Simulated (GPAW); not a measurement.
# TiB2: plasmons and their dispersion

Wanted: the plasmon energy of TiB2 and how it moves with q.

Program: GPAW 26.7.0. Level of theory: DFT, PBE, plane-wave PAW (GPAW data sets), scalar-relativistic, RPA, finite momentum transfer. Results are calculated unless marked as measured.

## Step 1: The starting structure

The structure is hexagonal, space group P6/mmm (No. 191). Conventional cell: a = 3.029 Å, b = 3.029 Å, c = 3.228 Å, α = 90.00°, β = 90.00°, γ = 120.00°. Ti has 12 B at 2.38 Å nearest. Nearest to B lie 3 B at 1.75 Å and 6 Ti at 2.38 Å. Farther neighbours are not listed.

## Step 2: Ground state

The self-consistent density comes first; it also tells whether there is a gap, which decides the occupations and the need for a Drude term.

This step: DFT, PBE, plane-wave PAW (GPAW data sets), scalar-relativistic, ground state (GPAW 26.7.0).

The input, gs.py:

```python
from ase import Atoms
from ase.dft.bandgap import bandgap
from gpaw import GPAW, PW, FermiDirac

atoms = Atoms(['Ti', 'B', 'B'],
              cell=[[3.029200000000, 0.000000000000, 0.000000000000],
                    [-1.514600000000, 2.623364153100, 0.000000000000],
                    [0.000000000000, 0.000000000000, 3.228400000000]],
              scaled_positions=[[0.000000000000, 0.000000000000, 0.000000000000],
                                [0.666666666700, 0.333333333300, 0.500000000000],
                                [0.333333333300, 0.666666666700, 0.500000000000]],
              pbc=[True, True, True])
atoms.calc = GPAW(mode=PW(500), xc='PBE', kpts={'size': (9, 9, 7), 'gamma': True},
                  occupations=FermiDirac(0.05), maxiter=150, txt='gs.txt')
print('energy (eV)', atoms.get_potential_energy())
print('Fermi level (eV)', atoms.calc.get_fermi_level())
print('valence electrons', atoms.calc.get_number_of_electrons())
print('gap (eV)', bandgap(atoms.calc, output=None)[0])
print('direct gap (eV)', bandgap(atoms.calc, direct=True, output=None)[0])
atoms.calc.write('gs.gpw')
```

On the command line:

```sh
OMP_NUM_THREADS=1 python gs.py
```

Numbers of over 12 decimals in the logs are rounded to 6 here.

Log:

```text
__  _  _
 | _ |_)|_||  |
 |__||  | ||/\| - 26.7.0

Versions:
  Python: 3.12.14
  ASE:    3.29.0
  Numpy:  2.5.5
  Scipy:  1.18.1
  Libxc:  7.0.0

Input parameters:
  mode=PW(ecut=500.0),
  kpts=MonkhorstPack(size=(9, 9, 7), gamma=True),
  maxiter=150,
  occupations=Occupations(name='fermi-dirac', width=0.05, fixmagmom=False),
  xc=XC(name='PBE')

Diagonalizing LCAO Hamiltonian
Converting LCAO to pw mode

         B  B

[...]
| band index |      eig [eV] | occ [0-2] |
|          0 |       -45.451 |     2.000 |
|          1 |       -21.818 |     2.000 |
|          2 |       -21.498 |     2.000 |
[...]
|         13 |        17.232 |     0.000 |
|         14 |        17.232 |     0.000 |

No gap
No difference between direct/indirect transitions

--- standard output ---
energy (eV) -23.203078
Fermi level (eV) 11.506087
valence electrons 18.0
gap (eV) 0.0
direct gap (eV) 0.0
[key lines of the parts left out:]
Converged in 9 steps
Free energy:     -23.204092
dipole moment: (-4.820274, -8.348960, -10.274510)  # |e|*Ang
```

It took 16 s on 1 thread of Arm Neoverse N1, shared host; peak memory 0.14 GiB.

Numbers from this step:

- energy: -23.20 eV
- Fermi energy: 11.51 eV
- electrons: 18

There are states at the Fermi level within the smearing, so the occupations stay smeared.

## Step 3: Bands for the response

At the fixed density, many empty bands are solved on the mesh of the response, since the spectrum sums over them.

This step: DFT, PBE, plane-wave PAW (GPAW data sets), scalar-relativistic, bands at fixed density (GPAW 26.7.0).

The input, nscf.py:

```python
from ase.dft.bandgap import bandgap
from gpaw import GPAW, FermiDirac

calc = GPAW('gs.gpw').fixed_density(kpts={'size': (18, 18, 13), 'gamma': True}, nbands=37, convergence={'bands': 31},
                                    occupations=FermiDirac(0.05), txt='nscf.txt')
print('gap (eV)', bandgap(calc, output=None)[0])
print('direct gap (eV)', bandgap(calc, direct=True, output=None)[0])
print('top band over the Fermi level (eV)', min(calc.get_eigenvalues(kpt=k)[30] for k in range(len(calc.get_ibz_k_points()))) - calc.get_fermi_level())
calc.write('full.gpw', mode='all')
```

On the command line:

```sh
OMP_NUM_THREADS=1 python nscf.py
```

Log:

```text
Diagonalizing LCAO Hamiltonian
Converting LCAO to pw mode
convergence criteria:
- Maximum integral of absolute [eigenst]ate change: 4e-08 eV^2 / valence electron
maximum number of iterations: 150

SCF iterations
|iter     |      energy | eigst |  dens |
|iter:   1||             | +2.93 |       |
|iter:   2||             | +1.03 |       |
|iter:   3||             | -0.16 |       |
[...]
|iter:   9||             | -6.39 |       |
|iter:  10||             | -7.12 |       |
|iter:  11||             | -7.79c|       |
SCF steps: 11
  __  _  _
 | _ |_)|_||  |
 |__||  | ||/\| - 26.7.0

Versions:
  Python: 3.12.14
  ASE:    3.29.0
  Numpy:  2.5.5
  Scipy:  1.18.1
  Libxc:  7.0.0

Input parameters:
  mode=PW(ecut=500.0),
  convergence={'bands': 31},
  gpts=array([16, 16, 18]),
  kpts=MonkhorstPack(size=(18, 18, 13), gamma=True),
  maxiter=150,
  nbands=37,
  occupations=Occupations(name='fermi-dirac', width=0.05, fixmagmom=False),
  parallel={},
  xc=XC(name='PBE')

--- standard output ---
gap (eV) 0.0
direct gap (eV) 0.0
top band over the Fermi level (eV) 34.039202
```

Run time: 2.9 min. Hardware: 1 thread; peak memory 0.28 GiB.

## Step 4: Loss at finite momentum

The inverse dielectric function at finite momentum is what electrons and inelastic X-rays measure.

This step: DFT, PBE, plane-wave PAW (GPAW data sets), scalar-relativistic, RPA, finite momentum transfer (GPAW 26.7.0).

The input, eels.py:

```python
import numpy as np
from gpaw.response.df import DielectricFunction

df = DielectricFunction('full.gpw', frequencies={'type': 'nonlinear', 'domega0': 0.03, 'omega2': 8},
                        ecut=50,
                        eta=0.15,
                        nbands=31,
                        txt='df.txt')
for i, q_c in enumerate([[0.0555555556, 0.0000000000, 0.0000000000], [0.1666666667, 0.0000000000, 0.0000000000], [0.2222222222, 0.0000000000, 0.0000000000], [0.2777777778, 0.0000000000, 0.0000000000], [0.3333333333, 0.0000000000, 0.0000000000], [0.4444444444, 0.0000000000, 0.0000000000]]):
    df.get_eels_spectrum(xc='RPA', q_c=np.array(q_c), filename=f'eels_{i}.csv')
```

On the command line:

```sh
OMP_NUM_THREADS=1 python eels.py
```

Log:

```text
Using integrator: PointIntegrator
NonLinearFrequencyDescriptor(from 0.000 to 96.040 eV, 537 points)
Nonperiodic BCs:  [False False False]
Using integrator: PointIntegrator
NonLinearFrequencyDescriptor(from 0.000 to 96.040 eV, 537 points)
Nonperiodic BCs:  [False False False]
Using integrator: PointIntegrator

Calculating chi0 body with:
    Ground state adapter containing:
    Number of spins: 1
    Number of kpoints: 4212
    Number of irreducible kpoints: 259
    Number of completely occupied states: 8
    Number of partially occupied states: 12

    Linear response parametrization:
    q_c: [0.0555555556, 0.0, 0.0]
    Number of frequency points: 537
    Planewave cutoff: 50.0
    Number of bands: 31
    Number of planewaves: 21
    Broadening (eta): 0.15

Integrating chi0 body.

Symmetries of q_c:
    Direct symmetries (Uq -> q): 4
    Indirect symmetries (TUq -> q): 0
In total 4 allowed symmetries.

1197 groups of equivalent kpoints. 71.581197% reduction.

Integral kind: spectral function
```

The job ended after 5 min (1 thread; peak memory 0.24 GiB).

This step gave:

| Property | Result |
| --- | --- |
| centre of weight of the strongest loss peak in the window | 23.87 eV |

The loss function −Im 1/ε(q,E) has structure finer than the step of the table below, so its rows give means over 2 eV, whole bins alone (the curve runs from 0 to 33.9 eV). Peaks (eV: height): q = 0.13 Å⁻¹ 23.7: 3.81; q = 0.40 Å⁻¹ 24.0: 3.45; q = 0.53 Å⁻¹ 24.3: 3.19; q = 0.67 Å⁻¹ 24.8: 2.79; q = 0.80 Å⁻¹ 25.3: 2.37.

The momentum lies along (0.87, 0.50, 0.00); shown as far as the bands summed reach, 34 eV; sum at mesh points, not converged in k. The loss function −Im 1/ε(q,E) by energy loss; means over each step:

```tsv
energy loss (eV)	q = 0.13 Å⁻¹	q = 0.40 Å⁻¹	q = 0.53 Å⁻¹	q = 0.67 Å⁻¹	q = 0.80 Å⁻¹	q = 1.06 Å⁻¹
2	0.0457	0.0304	0.0231	0.0182	0.0154	0.0114
4	0.101	0.0863	0.0747	0.0616	0.0513	0.0393
6	0.135	0.132	0.129	0.122	0.111	0.0881
8	0.138	0.149	0.154	0.158	0.155	0.148
10	0.181	0.207	0.223	0.231	0.235	0.227
12	0.170	0.195	0.220	0.249	0.280	0.327
14	0.231	0.231	0.231	0.239	0.254	0.288
16	0.344	0.359	0.364	0.363	0.366	0.370
18	0.592	0.580	0.567	0.544	0.504	0.422
20	1.11	0.972	0.882	0.796	0.734	0.611
22	2.20	1.88	1.64	1.43	1.23	0.922
24	3.41	3.16	2.88	2.45	2.09	1.56
26	1.96	2.10	2.20	2.20	2.09	1.53
28	1.03	1.14	1.25	1.41	1.54	1.50
30	0.538	0.604	0.657	0.787	0.900	1.11
32	0.254	0.292	0.336	0.408	0.495	0.742
```

## Step 5: Summary of results

- centre of weight of the strongest loss peak in the window (loss at finite momentum, q = 0.13 per Å): 23.9 eV

In words: At q = 0.13 Å⁻¹ the loss function has distinct maxima near 23.8 eV. Loss at finite momentum: the centre of weight of the main loss peak, taken over the points above half height, moves from 23.9 eV at q = 0.13 Å⁻¹ to 25.3 eV at 0.80 Å⁻¹. Heights and fine structure depend on the k-mesh and the broadening typed. The window ends at 34 eV, and stronger loss can lie above it. 

[Machine, clock and banner lines and Python warnings are left out of the logs.]

[Logs are printed without paths, hosts, clocks, repeated set-up lines and the standing remarks that a program may print on its own settings, such as how far it seeks lower states.]

[Hosts, paths, dates, database ids (printed as entryN), source tags and the programs' standing remarks are cut or masked in the printed files.]
